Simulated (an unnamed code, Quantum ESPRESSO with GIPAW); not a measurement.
# Shieldings and field gradients in YHO2, part 2 of 2

What would the 1H NMR spectrum of YHO2 look like, and which site gives which line?

Quantum ESPRESSO with GIPAW; PBEsol.

So far. Step 3 (Magnetic response): In this run the largest span among the lighter atoms is that of O(1) (site symmetry m), with principal values 65.0, 135.9 and 156.6 ppm. On H the most shielded direction lies 5° off its short bond to O.

**4. Field gradients**

Level of this step: DFT, PBEsol, plane-wave PAW, default files, scalar-relativistic, field gradients (unnamed code).

2H and 17O have a quadrupole moment, which couples to the field gradient and broadens the lines. The gradient is a property of the ground-state density and needs no response; it is taken from a second code that counts the whole PAW charge. C_Q = eQV_zz/h, with Q = 0.00285783 barn for 2H, -0.02558 barn for 17O.

This step: DFT, PBEsol, plane-wave PAW, default files (PAW set soft_2), scalar-relativistic, field gradients (unnamed code), on the same atoms.

input.yaml reads:

```yaml
crystal:
  lattice:
    - [4.3011490662, 0.0, 0.0]
    - [0.0, 3.63345779, 0.0]
    - [-1.9421684083, 0.0, 5.6361514865]
  atoms:
    - { symbol: "Y", position: [0.6674134375, 0.25, 0.3113970389] }
    - { symbol: "Y", position: [0.3325865625, 0.75, 0.6886029611] }
    - { symbol: O, position: [0.7491010594, 0.75, 0.0619718649] }
    - { symbol: O, position: [0.2508989406, 0.25, 0.9380281351] }
    - { symbol: O, position: [0.765731201, 0.75, 0.5501151445] }
    - { symbol: O, position: [0.234268799, 0.25, 0.4498848555] }
    - { symbol: H, position: [0.9828695651, 0.75, 0.0790608932] }
    - { symbol: H, position: [0.0171304349, 0.25, 0.9209391068] }
kpoints:
  mp_grid: { grid: [5, 5, 3] }
scf:
  occupations: { method: fixed }
hamiltonian:
  xc: pbesol
  pseudopotentials: { kind: paw, frozen_core: stored }
output:
  forces: false
  stress: false
  efg: { quadrupole_moments_barn: { O: -0.02558, H: 0.00285783 } }
```

On the command line:

```
$ dft run input.yaml --threads 4 --pin off --max-ram 8192MiB --backend cpu --events-out ev --progress --plain --runs-dir out
```

The program printed:

```text
[... set-up, SCF cycles and energies left out ...]
--- PAW observables at the nuclei: V_zz in 10²¹ V/m², potentials from the cell's mean, atoms counted from 1 ---
  atom   1  Y  V_zz =    -1.525823   η = 0.2790   by run symmetry: allowed
  atom   2  Y  V_zz =    -1.525823   η = 0.2790   by run symmetry: allowed
  atom   3  O  V_zz =   +11.894982   η = 0.0734   by run symmetry: allowed   C_q = -7.3573 MHz
  atom   4  O  V_zz =   +11.894982   η = 0.0734   by run symmetry: allowed   C_q = -7.3573 MHz
  atom   5  O  V_zz =    -0.507020   η = 0.7835   by run symmetry: allowed   C_q = +0.3136 MHz
  atom   6  O  V_zz =    -0.507020   η = 0.7835   by run symmetry: allowed   C_q = +0.3136 MHz
  atom   7  H  V_zz =    +4.164301   η = 0.0008   by run symmetry: allowed   C_q = +0.2878 MHz
  atom   8  H  V_zz =    +4.164301   η = 0.0008   by run symmetry: allowed   C_q = +0.2878 MHz
[the lines on potentials at the nuclei are left out]
```

Elapsed: 0.77 s, on 4 threads of Arm Neoverse V2, shared host; peak memory 0.38 GiB; 2.5 s of CPU time.

Among nuclei of half-integer spin the second-order effect is largest for 17O on O(1) (spin 5/2, C_Q -7.36 MHz): at 9.4 T it moves the centre of gravity of the MAS line by -110 ppm from δ_iso, and by a quarter of that at twice the field, by δ_Q = −(3/40)(C_Q/ν0)²(1 + η²/3)[I(I+1) − 3/4]/[I²(2I−1)²] × 10⁶ ppm with ν0 = 54.3 MHz.

**5. From shieldings to shifts**

A shielding is counted from the bare nucleus and a shift from a reference compound, with the opposite sign. A fitted line does better than one reference, as its slope takes up part of the functional's error. For ¹H and ⁷Li, with little paramagnetic shielding, slope and scatter come mostly from geometry, vibration and the shape term.

Reference lines, from the same functional and files: 1H: δ = (29.71 − σ) / 1.204, zero at TMS, fitted to 11 measured values, from Ca(BH4)2, Ca(OH)2, CsH2PO4, LiBH4, LiH, MgH2, NaH, NaOH and NH4H2PO4, with a scatter of 0.61 ppm r.m.s., with σ taken with the shape term of a sphere (7.2 ppm here). Kinds of site that fitted badly were split off after the misses were seen, so the scatter is that of the points kept.

Covalently bonded atoms count as neighbours within 1.18 times the sum of their radii. Otherwise a cation's neighbours lie within 1.2 times its shortest bond (1.3 for large cations, each anion's radius taken off where they differ), and an anion's are the cations that count it.

```
site  atom no.  atoms in cell            surroundings     bonds (Å)  δ_iso (ppm)  C_Q (MHz)   η_Q
   Y         1              2                     YO7  2.26 to 2.44            -          -     -
O(1)         3              2  hydroxyl; 4 neighbours  0.98 to 2.44            -      -7.36  0.07
O(2)         5              2             bound to Y4  2.26 to 2.31            -       0.31  0.78
   H         7              2              bound to O         0.977         1.72      0.288  0.00
```

By surroundings the O shieldings are 4-coordinate: -176.7; hydroxyl: 119.2 ppm.

Simulated spectrum, 1H MAS at 60 kHz, 20 T (851.5 MHz), lines broadened by 0.5 ppm; rigid lattice, with dipolar and J couplings left out: a single narrow line at 1.72 ppm.

Simulated spectrum: 17O fast MAS, 11.7 T (67.6 MHz), central transition to second order, lines broadened by 6.8 ppm; the axis counts ppm from the isotropic position of O(1), as −Δσ; rigid lattice, with dipolar and J couplings and satellite transitions left out.

offset (ppm), intensity and a bar:
```
      342       0.00 
      324       0.00 
      307       0.02 #
      296       1.00 ##############################
      289       0.12 ###
      273       0.01 
      255       0.00 
      238       0.00 
      222       0.00 
      204       0.00 
      187       0.00 
      170       0.00 
      153       0.00 
      135       0.00 
      118       0.00 
      101       0.00 
       84       0.00 
       66       0.00 
       50       0.00 
       33       0.00 
       15       0.00 
       -1       0.00 
      -19       0.02 #
      -30       0.14 ####
      -36       0.10 ###
      -54       0.06 ##
      -70       0.06 ##
      -88       0.06 ##
     -105       0.10 ###
     -108       0.11 ###
     -121       0.01 
     -139       0.01 
     -157       0.01 
     -173       0.01 
     -190       0.00 
     -208       0.00 
     -224       0.00
```

Most prominent maxima (ppm: height): 296: 1.00, -30: 0.14, -108: 0.11.

**6. What the settings change**

Each row names what was changed: another mesh tests the sampling of the zone.

Changes of σ_iso (ppm) against the run above (PBEsol, cutoffs 55 and 330 Ry, mesh 5×5×3). A run is marked as doubtful where the f-sum miss passes 0.015 electrons, or that much for each three atoms in larger cells (with Tl, Pb, Hg, Bi or Sn a third of that, or a mesh spacing over 0.26 Å⁻¹), or where the susceptibility is unphysically large.

```
                run  f-sum miss      Y   O(1)  O(2)      H
         mesh 6×6×4      0.0021   -1.0   -0.7  -0.5  -0.01
mesh 3×3×2 (marked)       0.092  +14.4  +16.7  +1.7  +0.32
```

The largest move is +16.7 ppm, on O(1), from mesh 3×3×2.

**7. Outcome**

```yaml
1h_shift: 1.72 ppm
2h_size_of_c_q: 0.288 MHz
17o_shielding_without_shape_term: -176.7, 119.2 ppm
17o_size_of_c_q: 0.31, 7.36 MHz
89y_shielding_without_shape_term: 2364.7 ppm
```

In words: 1H has one site (bound to O), with isotropic shift 1.72 ppm. Going to mesh 6×6×4 changes no isotropic shielding by more than 1.1 ppm, a first measure of the error left in that respect. A higher cutoff was not carried through on these files. The scalar-relativistic files are used with non-relativistic response operators, which weighs most on the heavy atoms' own shieldings. Hydrogen's values are less sure: spans of ¹H carry errors of some ppm on PAW files, the bulk susceptibility matters on its narrow scale, and it is treated as a fixed classical nucleus at 0 K. In PBE checks against another PAW code, field gradients made this way came out (cores as stored) 4 to 9 % larger on O (three silicas and corundum) and 6 % smaller on Al (corundum alone). This build of gipaw.x prints that it is not audited and that its numbers are no references by themselves. It also reports spline_ps as false although the input sets it; why was not traced. The field gradients use PAW files made for PBE. Without spin-orbit coupling, gradients at and beside the heavy atoms are unsure.

[Banner, clock, file and message-heading lines were taken out of the pw.x and gipaw.x logs.]

[Logs are printed without paths, hosts, clocks, repeated set-up lines and the standing remarks that a program may print on its own settings, such as how far it seeks lower states.]

[Hosts, paths, dates, database ids (printed as entryN), source tags and the programs' standing remarks are cut or masked in the printed files.]

[Where no reference line passes its bar on scatter, no shift is given, so a measured shift of this compound may stand uncompared.]

[This study's Quantum ESPRESSO runs used a patched development version (8.0dev).]
